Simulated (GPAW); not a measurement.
# Cu K ELNES/XANES of Cu2Se (Berzelianite, F-43m) from DFT, part 3 of 3

How does the Cu K edge of Cu2Se (Berzelianite, F-43m) move when the bonds are compressed or stretched?

GPAW 26.7.0; X-ray absorption from dipole matrix elements to empty bands, plane-wave PAW PBE.

So far. Step 4 (Spectrum with XCH, Cu atom 2): The total-energy difference is 9009.84 eV. One term is added: -29.93 eV, since the hole is spin-paired here and a spin-polarised one costs that much less in the free atom (computed apart). The photon energy is then 8979.91 eV. The tabulated edge of the element is 8979 eV. The functional leaves an error of a few eV in such absolute values. Step 6 (Spectrum with XCH, Cu atom 2): Against the first run the r.m.s. difference is 5 %.

The database entry behind the starting cell is an old determination (1945), so it need not match the best structure at ambient conditions.

## 8. Spectrum with XCH, Cu atom 2

Shorter bonds are expected to push antibonding states and scattering resonances up, and longer ones down; the cell is scaled to test that.

Changed against the first core-hole run: volume scale from 1 to 0.97.

Input file xas.py:

```python
import numpy as np
from ase import Atoms
from ase.parallel import parprint, paropen
from gpaw import GPAW, PW, FermiDirac, Mixer, MixerDif, setup_paths
from gpaw.test import gen
setup_paths.insert(0, '.')
gen('Cu', name='fch1s', xcname='PBE', corehole=(1, 0, 1), write_xml=True)
from gpaw.mpi import world
world.barrier()

atoms = Atoms('Se4Cu8',
    cell=[[0, 0, 5.78100607],
     [5.78100607, 0, 0],
     [0, 5.78100607, 0]],
    scaled_positions=[[0, 0, 0],
     [0, 0.5, 0.5],
     [0.5, 0.5, 0],
     [0.5, 0, 0.5],
     [0.5, 0.5, 0.5],
     [0.5, 0, 0],
     [0, 0, 0.5],
     [0, 0.5, 0],
     [0.75, 0.75, 0.75],
     [0.75, 0.25, 0.25],
     [0.25, 0.25, 0.75],
     [0.25, 0.75, 0.25]],
    pbc=True)
atoms.calc = calc = GPAW(legacy_gpaw=True, mode=PW(430, force_complex_dtype=True), xc='PBE', setups={4: 'fch1s'},
    kpts={'size': (4, 4, 4), 'gamma': True}, occupations=FermiDirac(0.1),
    charge=-1, mixer=Mixer(0.1, 5, 50), maxiter=150,
    convergence={'density': 0.0001, 'eigenstates': 1e-6}, txt='scf.txt')
energy = atoms.get_potential_energy() + calc.get_reference_energy()
ef = calc.get_fermi_level()
out = dict(energy=energy, fermi=ef, forces=atoms.get_forces().tolist())
parprint(f'all-electron energy {energy:.4f} eV, Fermi level {ef:.4f} eV')
ev = np.array([[calc.get_eigenvalues(k, s) for k in range(len(calc.get_ibz_k_points()))] for s in range(calc.get_number_of_spins())])
out['homo'], out['lumo'], out['counts'] = ev[ev < ef].max(), ev[ev > ef].min(), sorted(set((ev < ef).sum((0, 2)).tolist()))
out['filled'] = (ev[:, 0] < ef).sum(1).tolist()

from ase.units import Ha
from gpaw.xas import dipole_matrix_elements
nb = int(calc.get_number_of_electrons() / 2) + 118
top, nb = nb, nb + 8 + nb // 12
nscf = calc.fixed_density(kpts={'size': (5, 5, 5), 'gamma': True}, nbands=nb,
    convergence={'bands': top, 'eigenstates': 5e-3}, maxiter=60, txt='nscf.txt')
cell = atoms.cell.array
ops = [cell.T @ U.T @ np.linalg.inv(cell.T) for U in nscf.wfs.kd.symmetry.op_scc]
E = np.arange(-6, 34, 0.1)
fwhm = np.interp(E, [4, 25], [1.55, 3.5])
Y, X, zero, highest = 0, 0, 1e9, 1e9
for spin in range(nscf.get_number_of_spins()):
    wfs = nscf.wfs
    mine = wfs.bd.get_slice()  # this rank's bands
    A = dipole_matrix_elements(wfs.setups[4])
    eps = np.zeros((wfs.kd.nibzkpts, nb))
    d = np.zeros((3, A.shape[1], wfs.kd.nibzkpts, nb), complex)
    for kpt in wfs.kpt_u:
        if kpt.s == spin and 4 in kpt.P_ani:
            eps[kpt.k, mine] = kpt.eps_n * Ha
            d[:, :, kpt.k, mine] = (kpt.weight * wfs.nspins / 2) ** 0.5 * np.inner(A, kpt.P_ani[4])
    world.sum(eps)
    world.sum(d)
    T = np.einsum('amkn,bmkn->abkn', d, d.conj()).real
    T = sum(np.einsum('ai,ijkn,bj->abkn', R, T, R) for R in ops) / len(ops)
    empty = eps > ef
    zero, highest = min(zero, eps[empty].min()), min(highest, eps[:, top - 1].min())
    lines = [(eps, T, empty)] if spin == 0 else lines + [(eps, T, empty)]
for eps, T, empty in lines:
    f = np.einsum('aakn->akn', T).reshape(3, -1)
    x = eps.ravel() - zero
    w = np.interp(x, E, fwhm) / 2.35482
    g = np.exp(-0.5 * ((E[:, None] - x) / w) ** 2) / (w * (2 * np.pi) ** 0.5)
    Y = Y + (f * empty.ravel()) @ g.T
    X = X + (f * ~empty.ravel()) @ g.T
out.update(E=E.round(2).tolist(), xas=Y.tolist(), xes=X.tolist(), zero=zero, valid=highest - zero, nk=len(eps), nb=nb)
for i in range(0, len(E), 10):
    parprint(f'{E[i]:7.2f}', *(f'{v:10.3e}' for v in Y[:, i]))
import json
with paropen('out.json', 'w') as f:
    json.dump(out, f)
```

The run is started by

```console
$ OMP_NUM_THREADS=1 mpirun -n 4 gpaw python xas.py
```

Numbers of over 12 decimals in the logs are rounded to 6 here.

Output:

```text
Input parameters:
  charge: -1
  convergence: {density: 0.0001,
                eigenstates: 1e-06}
  kpts: {gamma: True,
         size: (4, 4, 4)}
  maxiter: 150
  mixer: {backend: pulay,
          beta: 0.1,
          method: separate,
          nmaxold: 5,
          weight: 50}
  mode: {ecut: 430.0,
         force_complex_dtype: True,
         name: pw}
  occupations: {fixmagmom: False,
[...]
*d    :     0.265584
--------------------------------

Diagonalizing with gridspacing h=0.050

state   all-electron     PAW
-------------------------------
4s:      -0.505388    -0.505531
4p:      -0.286135    -0.286235
3d:      -0.734416    -0.734846
*f:                   -0.019789
-------------------------------
all-electron energy -615618.1453 eV, Fermi level 7.7645 eV
[...]
32.00  1.694e-07  1.694e-07  1.694e-07
  33.00  1.613e-07  1.613e-07  1.613e-07
[key lines of the parts left out:]
Converged after 16 iterations.
Dipole moment: (-0.000000, -0.000000, 0.000000) |e|*Ang
Free energy:    -49.682537
Fermi level: 7.76452
```

Run time: 32 s. Hardware: 4 MPI ranks of AMD EPYC 9R14 (Zen 4), shared host; peak memory 0.29 GiB; 2.1 min of CPU time.

```csv
E (eV),first run,this run
-2.0,0.00,0.00
-1.0,0.03,0.03
0.0,0.25,0.26
1.0,0.47,0.49
2.0,0.68,0.68
3.0,1.07,1.07
4.0,1.50,1.46
5.0,1.33,1.31
6.0,1.25,1.25
7.0,1.11,1.17
8.0,0.83,0.86
9.0,0.84,0.85
10.0,0.79,0.80
11.0,0.78,0.78
12.0,0.86,0.85
13.0,0.90,0.88
14.0,0.91,0.90
15.0,0.99,0.97
16.0,1.13,1.10
17.0,1.25,1.22
18.0,1.30,1.29
19.0,1.24,1.27
20.0,1.09,1.16
21.0,0.88,0.96
22.0,0.74,0.79
23.0,0.73,0.73
24.0,0.81,0.77
25.0,0.89,0.86
26.0,0.95,0.93
27.0,0.98,0.97
28.0,1.03,1.01
29.0,1.08,1.06
30.0,1.08,1.10
31.0,1.02,1.07
```

Against the first run the r.m.s. difference is 3 %. The highest intensity below 24 eV stays at 4.2 eV.

The photon energy of the zero moves by +0.08 eV.

## 9. Reference energy of the supercell

The cell changes for the next run, so it gets a reference energy of its own.

The cell differs from the one that the last finished run ended in (a 5.781 → 6.010 Å, b 5.781 → 6.010 Å, c 5.781 → 6.010 Å).

Input file scf.py:

```python
import numpy as np
from ase import Atoms
from ase.parallel import parprint, paropen
from gpaw import GPAW, PW, FermiDirac, Mixer, MixerDif, setup_paths
from gpaw.test import gen
setup_paths.insert(0, '.')
gen('Cu', name='nch1s', xcname='PBE', corehole=(1, 0, 0), write_xml=True)
from gpaw.mpi import world
world.barrier()

atoms = Atoms('Se4Cu8',
    cell=[[0, 0, 6.010192],
     [6.010192, 0, 0],
     [0, 6.010192, 0]],
    scaled_positions=[[0, 0, 0],
     [0, 0.5, 0.5],
     [0.5, 0.5, 0],
     [0.5, 0, 0.5],
     [0.5, 0.5, 0.5],
     [0.5, 0, 0],
     [0, 0, 0.5],
     [0, 0.5, 0],
     [0.75, 0.75, 0.75],
     [0.75, 0.25, 0.25],
     [0.25, 0.25, 0.75],
     [0.25, 0.75, 0.25]],
    pbc=True)
atoms.calc = calc = GPAW(legacy_gpaw=True, mode=PW(430, force_complex_dtype=True), xc='PBE', setups={4: 'nch1s'},
    kpts={'size': (4, 4, 4), 'gamma': True}, occupations=FermiDirac(0.1),
    charge=0, mixer=Mixer(0.1, 5, 50), maxiter=150,
    convergence={'density': 0.0001, 'eigenstates': 1e-6}, txt='scf.txt')
energy = atoms.get_potential_energy() + calc.get_reference_energy()
ef = calc.get_fermi_level()
out = dict(energy=energy, fermi=ef, forces=atoms.get_forces().tolist())
parprint(f'all-electron energy {energy:.4f} eV, Fermi level {ef:.4f} eV')
ev = np.array([[calc.get_eigenvalues(k, s) for k in range(len(calc.get_ibz_k_points()))] for s in range(calc.get_number_of_spins())])
out['homo'], out['lumo'], out['counts'] = ev[ev < ef].max(), ev[ev > ef].min(), sorted(set((ev < ef).sum((0, 2)).tolist()))
out['filled'] = (ev[:, 0] < ef).sum(1).tolist()
import json
with paropen('out.json', 'w') as f:
    json.dump(out, f)
```

The run is started by

```console
$ OMP_NUM_THREADS=1 mpirun -n 4 gpaw python scf.py
```

Output:

```text
Input parameters:
  convergence: {density: 0.0001,
                eigenstates: 1e-06}
  kpts: {gamma: True,
         size: (4, 4, 4)}
  maxiter: 150
  mixer: {backend: pulay,
          beta: 0.1,
          method: separate,
          nmaxold: 5,
          weight: 50}
  mode: {ecut: 430.0,
         force_complex_dtype: True,
         name: pw}
  occupations: {fixmagmom: False,
                name: fermi-dirac,
[...]
*s    :     0.830641
4p(0) :    -0.025646     1.001365
*p    :     0.974354
3d(10):    -0.185175     0.276023
*d    :     0.814825
--------------------------------

Diagonalizing with gridspacing h=0.050

state   all-electron     PAW
-------------------------------
4s:      -0.169359    -0.169444
4p:      -0.025646    -0.025509
3d:      -0.185175    -0.185614
*f:                    0.070264
-------------------------------
all-electron energy -624627.6368 eV, Fermi level 5.7724 eV
[key lines of the parts left out:]
Converged after 12 iterations.
Dipole moment: (-0.000000, -0.000000, -0.000000) |e|*Ang
Free energy:    -41.928120
Fermi level: 5.77243
```

It took 15 s on 4 MPI ranks; peak memory 0.24 GiB; 59 s of CPU time.

Reference energy: -624627.637 eV with the cores included.

## 10. Spectrum with XCH, Cu atom 2

Shorter bonds are expected to push antibonding states and scattering resonances up, and longer ones down; the cell is scaled to test that.

Changed against the first core-hole run: volume scale from 1 to 1.09.

Changes to xas.py since step 8:

```diff
@@ -11,5 +11,5 @@
 atoms = Atoms('Se4Cu8',
-    cell=[[0, 0, 5.78100607],
-     [5.78100607, 0, 0],
-     [0, 5.78100607, 0]],
+    cell=[[0, 0, 6.010192],
+     [6.010192, 0, 0],
+     [0, 6.010192, 0]],
     scaled_positions=[[0, 0, 0],
@@ -41,3 +41,3 @@
 from gpaw.xas import dipole_matrix_elements
-nb = int(calc.get_number_of_electrons() / 2) + 118
+nb = int(calc.get_number_of_electrons() / 2) + 132
 top, nb = nb, nb + 8 + nb // 12
```

The run is started by

```console
$ OMP_NUM_THREADS=1 mpirun -n 4 gpaw python xas.py
```

Output:

```text
Input parameters:
  charge: -1
  convergence: {density: 0.0001,
                eigenstates: 1e-06}
  kpts: {gamma: True,
         size: (4, 4, 4)}
  maxiter: 150
  mixer: {backend: pulay,
          beta: 0.1,
          method: separate,
          nmaxold: 5,
          weight: 50}
  mode: {ecut: 430.0,
         force_complex_dtype: True,
         name: pw}
  occupations: {fixmagmom: False,
[...]
*d    :     0.265584
--------------------------------

Diagonalizing with gridspacing h=0.050

state   all-electron     PAW
-------------------------------
4s:      -0.505388    -0.505531
4p:      -0.286135    -0.286235
3d:      -0.734416    -0.734846
*f:                   -0.019789
-------------------------------
all-electron energy -615618.0121 eV, Fermi level 6.2007 eV
[...]
32.00  1.655e-07  1.655e-07  1.655e-07
  33.00  1.726e-07  1.726e-07  1.726e-07
[key lines of the parts left out:]
Converged after 15 iterations.
Dipole moment: (-0.000000, -0.000000, -0.000000) |e|*Ang
Free energy:    -49.550257
Fermi level: 6.20072
```

Wall time 37 s (4 MPI ranks); peak memory 0.32 GiB.

```
E (eV)  first run  this run
  -2.0       0.00      0.00
  -1.0       0.03      0.03
   0.0       0.25      0.21
   1.0       0.47      0.41
   2.0       0.68      0.65
   3.0       1.07      1.05
   4.0       1.50      1.61
   5.0       1.33      1.40
   6.0       1.25      1.23
   7.0       1.11      0.97
   8.0       0.83      0.78
   9.0       0.84      0.82
  10.0       0.79      0.76
  11.0       0.78      0.82
  12.0       0.86      0.92
  13.0       0.90      0.93
  14.0       0.91      0.96
  15.0       0.99      1.08
  16.0       1.13      1.24
  17.0       1.25      1.32
  18.0       1.30      1.27
  19.0       1.24      1.10
  20.0       1.09      0.87
  21.0       0.88      0.72
  22.0       0.74      0.73
  23.0       0.73      0.83
  24.0       0.81      0.91
  25.0       0.89      0.96
  26.0       0.95      1.00
  27.0       0.98      1.05
  28.0       1.03      1.07
  29.0       1.08      1.03
  30.0       1.08      0.97
  31.0       1.02      0.94
```

Against the first run the r.m.s. difference is 8 %. The highest intensity below 24 eV goes from 4.2 eV (1.53) to 4.2 eV (1.65).

The photon energy of the zero moves by -0.21 eV.

## 11. The volumes side by side

```csv
volume,nearest distance (Å),shift of the zero (eV),maximum 1 (eV above own zero),maximum 2 (eV above own zero)
0.94,2.477,+0.19,4.2,18.4
0.97,2.503,+0.08,4.2,18.2
1,2.529,+0.00,4.2,18.0
1.09,2.602,-0.21,4.2,17.2
```

The curves, each shifted by its zero's change so that they share one photon-energy axis, counted from the zero at V × 1:

| E (eV) | V × 0.94 | V × 0.97 | V × 1 | V × 1.09 |
| --- | --- | --- | --- | --- |
| -2.0 | 0.00 | 0.00 | 0.00 | 0.00 |
| -1.0 | 0.03 | 0.02 | 0.03 | 0.05 |
| 0.0 | 0.26 | 0.23 | 0.25 | 0.27 |
| 1.0 | 0.51 | 0.48 | 0.47 | 0.44 |
| 2.0 | 0.69 | 0.65 | 0.68 | 0.74 |
| 3.0 | 1.06 | 1.04 | 1.07 | 1.16 |
| 4.0 | 1.41 | 1.43 | 1.50 | 1.65 |
| 5.0 | 1.30 | 1.34 | 1.33 | 1.33 |
| 6.0 | 1.23 | 1.24 | 1.25 | 1.20 |
| 7.0 | 1.22 | 1.19 | 1.11 | 0.90 |
| 8.0 | 0.89 | 0.88 | 0.83 | 0.79 |
| 9.0 | 0.84 | 0.84 | 0.84 | 0.82 |
| 10.0 | 0.82 | 0.81 | 0.79 | 0.76 |
| 11.0 | 0.76 | 0.77 | 0.78 | 0.84 |
| 12.0 | 0.84 | 0.85 | 0.86 | 0.93 |
| 13.0 | 0.87 | 0.88 | 0.90 | 0.93 |
| 14.0 | 0.87 | 0.89 | 0.91 | 0.98 |
| 15.0 | 0.93 | 0.96 | 0.99 | 1.12 |
| 16.0 | 1.06 | 1.09 | 1.13 | 1.26 |
| 17.0 | 1.18 | 1.21 | 1.25 | 1.32 |
| 18.0 | 1.26 | 1.29 | 1.30 | 1.24 |
| 19.0 | 1.27 | 1.28 | 1.24 | 1.06 |
| 20.0 | 1.20 | 1.17 | 1.09 | 0.83 |
| 21.0 | 1.04 | 0.98 | 0.88 | 0.71 |
| 22.0 | 0.85 | 0.80 | 0.74 | 0.75 |
| 23.0 | 0.73 | 0.73 | 0.73 | 0.85 |
| 24.0 | 0.74 | 0.77 | 0.81 | 0.92 |
| 25.0 | 0.81 | 0.85 | 0.89 | 0.96 |
| 26.0 | 0.89 | 0.92 | 0.95 | 1.01 |
| 27.0 | 0.94 | 0.97 | 0.98 | 1.06 |
| 28.0 | 0.98 | 1.00 | 1.03 | 1.07 |
| 29.0 | 1.02 | 1.06 | 1.08 | 1.02 |
| 30.0 | 1.08 | 1.10 | 1.08 | 0.96 |
| 31.0 | 1.10 | 1.08 | 1.02 | 0.94 |

## 12. Summary of results

| Quantity | Value |
| --- | --- |
| absorber and edge | Cu K, atom 2 of the ground-state input (counted from 1) |
| surroundings | 4 Cu at 2.53 Å and 6 Se at 2.92 Å (10-fold, site symmetry -43m) |
| highest intensity below 24 eV | 4.2 eV above the zero, height 1.53 |
| photon energy of the zero, with the added terms | 8979.9 eV (raw 9009.8 eV; uncertain by a few eV) |

In words: From V × 0.94 to V × 1.09 the nearest distance grows by 0.125 Å and the zero moves by -0.40 eV. Above their own zero, the maxima move from 4.2 to 4.2 eV and from 18.4 to 17.2 eV. The one highest in energy moves most, in the direction that the rule ΔE·R² ≈ constant for scattering resonances gives. The Cu K edge of atom 2, with 4 Cu at 2.53 Å and 6 Se at 2.92 Å (10-fold, site symmetry -43m), has its highest intensity of the first 24 eV at 4.2 eV above the zero, near 8984 eV in photon energy (uncertain by a few eV), 1.5 times the mean level of the first 20 eV (Gaussian full width 1.55 eV up to 4 eV, rising linearly to 3.5 eV at 25 eV). The script folds with a Gaussian, whereas the core hole's own line is a Lorentzian, so the onset is too steep and the first peak too high. The unit cell's mesh shows no gap over 0.35 eV. That is right for a metallic compound; for a small-gap or correlated insulator it would be the fault of the functional or of the assumed magnetic order, and the hole would be screened too well. The crystal has 2 inequivalent Cu sites and not all are shown here, while a measurement adds them all. The holes are only 5.8 Å apart, so the shape is probably not converged with cell size; no larger cell was run here. Lifetime broadening is put in by hand, and intensities beyond about 20 eV depend on it and on the partial waves; weight that the partial waves miss at high energy is lost. The structure is a published determination, not relaxed.

[Banner, clock and machine lines of the logs are left out without a mark of their own.]

[Logs are printed without paths, hosts, clocks, repeated set-up lines and the standing remarks that a program may print on its own settings, such as how far it seeks lower states.]

[Hosts, paths, dates, database ids (printed as entryN), source tags and the programs' standing remarks are cut or masked in the printed files.]

[Lists of maxima count a maximum above −3 eV only where it reaches 4 % of the highest in the window and stands out from its surroundings by 2 % of it (1.5 % where it reaches 55 %); shoulders and weaker maxima are passed over, and of the rest the first, up to two pre-edge ones and the few strongest are named.]
